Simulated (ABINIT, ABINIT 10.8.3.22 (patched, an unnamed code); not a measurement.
# NaF (Villiaumite): G0W0 on several meshes in ABINIT

How does the mesh move the gap of NaF (Villiaumite)?

Main program and level: ABINIT 10.8.3.22 (patched build); PBEsol and many-body steps on it, plane waves.

This is a report of a sequence of runs, with most program output left out.

## (1) Starting point

It takes space group Fm-3m (No. 225, cubic). Conventional cell: a = 4.640 Å, b = 4.640 Å, c = 4.640 Å, α = 90.00°, β = 90.00°, γ = 90.00°. Nearest to Na lie 6 F at 2.32 Å. Nearest to F lie 6 Na at 2.32 Å. Farther neighbours and most contacts between anions are not listed.

The cell and positions come from the Crystallography Open Database and are kept as given unless a step says otherwise.

## (2) Empty states on the mesh, 4×4×4 mesh, 90 bands

This step: ABINIT 10.8.3.22 (patched build); DFT, PBEsol, plane waves, norm-conserving pseudopotentials.

The sums over transitions need many empty states on a uniform mesh; this step solves for them.

File run.abi:

```
acell 3*1.0 Angstrom
rprim 
  -0.000000000000 2.320000000000 2.320000000000
  2.320000000000 -0.000000000000 2.320000000000
  2.320000000000 2.320000000000 -0.000000000000
ntypat 2
znucl 11 9
natom 2
typat 1 2
xred 
  0.000000000000 0.000000000000 0.000000000000
  0.500000000000 0.500000000000 0.500000000000
pp_dirpath "pseudos"
pseudos "Na.upf, F.upf"
ecut 38
ngkpt 4 4 4
nshiftk 1
shiftk 0 0 0
kptopt 1
chksymbreak 0
iscf -2
irdden 1
istwfk *1
nband 90
nbdbuf 8
tolwfr 1e-09
nstep 60
prtvol 0
indata_prefix "in"
outdata_prefix "out"
tmpdata_prefix "tmp"
```

Launch:

```console
> abinit run.abi > log
```

The job ended after 22 s (1 MPI rank of Arm Neoverse V2, shared host; peak memory 0.08 GiB).

This step gave:

```
gap                                                           : 6.181 eV
k of the valence top                                          : 0, 0, 0
k of the conduction bottom                                    : 0, 0, 0
least direct gap                                              : 6.181 eV
k points computed                                             : 8
lowest point of the top converged band, above the valence top : 116.0911 eV
```

On this mesh the gap is 6.181 eV.

The density comes from a self-consistent run that is not shown.

## (3) Screening, 4×4×4 mesh, 38 bands, screening to 141.5 eV

The RPA dielectric matrix is built and inverted for each q.

This step: RPA screening on PBEsol, plane waves, norm-conserving pseudopotentials.

run.abi, as its differences from that of step 2:

```diff
@@ -20,10 +20,11 @@
 chksymbreak 0
-iscf -2
-irdden 1
 istwfk *1
-nband 90
-nbdbuf 8
-tolwfr 1e-09
-nstep 60
-prtvol 0
+occopt 1
+irdwfk 1
+optdriver 3
+nband 38
+ecuteps 5.2
+inclvkb 2
+awtr 1
+symchi 1
 indata_prefix "in"
```

Launch:

```console
> abinit run.abi > log
```

Wall time 8.5 s (1 MPI rank); peak memory 0.14 GiB.

Numbers from this step:

```yaml
eps_infinity_with_local_fields_on_this_mesh_along_the_program_s_q_direction: 1.817
the_same_without_local_fields: 1.904
plasma_frequency: 29.72 eV
plane_waves_in_the_screening_matrix: 113
```

Local fields lower ε∞ by 5 %. On a Γ-centred mesh this coarse the value itself is usually too large, while a short band sum pulls it down.

## (4) 4×4×4

The self-energy is evaluated for the states that the input lists, and the levels follow from it, in one-shot runs by the linearised quasiparticle equation.

This step: G0W0 on PBEsol, plane waves, norm-conserving pseudopotentials.

run.abi, as its differences from that of step 3:

```diff
@@ -23,8 +23,15 @@
 irdwfk 1
-optdriver 3
+optdriver 4
 nband 38
+gwcalctyp 0
+ecutsigx 38
+symsigma 1
+nkptgw 1
+kptgw 
+  0.0000000000 0.0000000000 0.0000000000
+bdgw 
+  6 12
 ecuteps 5.2
-inclvkb 2
-awtr 1
-symchi 1
+irdscr 1
+ppmodel 1
 indata_prefix "in"
```

Launch:

```console
> abinit run.abi > log
```

It took 2.9 s on 1 MPI rank; peak memory 0.14 GiB.

Numbers from this step:

| Property | Result |
| --- | --- |
| G0W0 gap on the points computed | 10.45 eV |
| starting gap on the mesh | 6.181 eV |
| k of the valence top | 0, 0, 0 |
| k of the conduction bottom | 0, 0, 0 |
| Z at the valence top | 0.822 |
| Z at the conduction bottom | 0.904 |
| least direct G0W0 gap on the computed points | 10.45 eV |

The gap on the mesh goes from 6.18 eV to 10.45 eV, a correction of +4.27 eV.

## (5) Empty states on the mesh, 6×6×6 mesh, 42 bands

This step: DFT, PBEsol, plane waves, norm-conserving pseudopotentials.

run.abi, as its differences from that of step 4:

```diff
@@ -15,3 +15,3 @@
 ecut 38
-ngkpt 4 4 4
+ngkpt 6 6 6
 nshiftk 1
@@ -20,18 +20,10 @@
 chksymbreak 0
+iscf -2
+irdden 1
 istwfk *1
-occopt 1
-irdwfk 1
-optdriver 4
-nband 38
-gwcalctyp 0
-ecutsigx 38
-symsigma 1
-nkptgw 1
-kptgw 
-  0.0000000000 0.0000000000 0.0000000000
-bdgw 
-  6 12
-ecuteps 5.2
-irdscr 1
-ppmodel 1
+nband 42
+nbdbuf 4
+tolwfr 1e-09
+nstep 60
+prtvol 0
 indata_prefix "in"
```

Launch:

```console
> abinit run.abi > log
```

It took 15 s on 1 MPI rank; peak memory 0.08 GiB.

Numbers from this step:

- gap: 6.181 eV
- k of the valence top: 0, 0, 0
- k of the conduction bottom: 0, 0, 0
- least direct gap: 6.181 eV
- k points computed: 16
- lowest point of the top converged band, above the valence top: 61.9843 eV

On this mesh the gap is 6.181 eV.

## (6) Screening, 6×6×6 mesh, 38 bands, screening to 141.5 eV

This step: RPA screening on PBEsol, plane waves, norm-conserving pseudopotentials.

run.abi, as its differences from that of step 5:

```diff
@@ -20,10 +20,11 @@
 chksymbreak 0
-iscf -2
-irdden 1
 istwfk *1
-nband 42
-nbdbuf 4
-tolwfr 1e-09
-nstep 60
-prtvol 0
+occopt 1
+irdwfk 1
+optdriver 3
+nband 38
+ecuteps 5.2
+inclvkb 2
+awtr 1
+symchi 1
 indata_prefix "in"
```

Launch:

```console
> abinit run.abi > log
```

The job ended after 51 s (1 MPI rank; peak memory 0.22 GiB).

Numbers from this step:

```yaml
eps_infinity_with_local_fields_on_this_mesh_along_the_program_s_q_direction: 1.810
the_same_without_local_fields: 1.898
plasma_frequency: 29.72 eV
plane_waves_in_the_screening_matrix: 113
```

## (7) 6×6×6

This step: G0W0 on PBEsol, plane waves, norm-conserving pseudopotentials.

run.abi, as its differences from that of step 6:

```diff
@@ -23,8 +23,15 @@
 irdwfk 1
-optdriver 3
+optdriver 4
 nband 38
+gwcalctyp 0
+ecutsigx 38
+symsigma 1
+nkptgw 1
+kptgw 
+  0.0000000000 0.0000000000 0.0000000000
+bdgw 
+  6 12
 ecuteps 5.2
-inclvkb 2
-awtr 1
-symchi 1
+irdscr 1
+ppmodel 1
 indata_prefix "in"
```

Launch:

```console
> abinit run.abi > log
```

It took 4.5 s on 1 MPI rank; peak memory 0.23 GiB.

This step gave:

```yaml
g0w0_gap_on_the_points_computed: 10.47 eV
starting_gap_on_the_mesh: 6.181 eV
k_of_the_valence_top: 0, 0, 0
k_of_the_conduction_bottom: 0, 0, 0
z_at_the_valence_top: 0.821
z_at_the_conduction_bottom: 0.904
least_direct_g0w0_gap_on_the_computed_points: 10.47 eV
```

Against G0W0 in ABINIT (4×4×4 mesh, 38 bands, screening to 141.5 eV, Godby-Needs plasmon pole), the gap moves by +0.014 eV.

## (8) Side by side

Times are wall times on 1 MPI rank of Arm Neoverse V2, shared host, good to a factor of about two. A run's time includes the screening step that it read.

```tsv
run	mesh	bands	screening cutoff (eV)	DFT gap (eV)	gap on the mesh (eV)	direct (eV)	ε∞ used	time
4×4×4	4×4×4	38	141.5	6.181	10.453	10.453	1.82	11 s
6×6×6	6×6×6	38	141.5	6.181	10.467	10.467	1.81	56 s
```

## (9) Results

```
4×4×4        : 10.453 eV
6×6×6        : 10.467 eV
known limits : not at the basis limit; coarse k mesh
```

What this shows: 6×6×6: +0.014 eV against 4×4×4. Bands and cutoff are finite, so the gap is not at the basis limit. The miss can reach some tenths of an eV and take either sign; the mesh is an error of its own. In the G0W0 runs levels were corrected at 1 k point alone, so a gap called «on the mesh» is the least over those, and an edge elsewhere would be missed. The 4×4×4 mesh is coarse for this cell, which bears on the long-range parts of exchange and screening.

[Paths, hosts, dates, memory and timing lines, banners, echoed tables and standing remarks are left out of the program output.]

[Logs are printed without paths, hosts, clocks, repeated set-up lines and the standing remarks that a program may print on its own settings, such as how far it seeks lower states.]

[Runs of the session that timed out or met a known fault of the program may be left out.]

[Hosts, paths, dates, database ids (printed as entryN), source tags and the programs' standing remarks are cut or masked in the printed files.]

[G0W0 gaps are taken among the corrected bands and points alone; a level outside them can change the order at an edge.]

[Where the unnamed code stands beside ABINIT at settings called matched, ABINIT's density can come from a denser mesh and the files from another edition; pairs whose starting gaps differed by over 0.03 eV were left out, so agreement reads better than it is.]
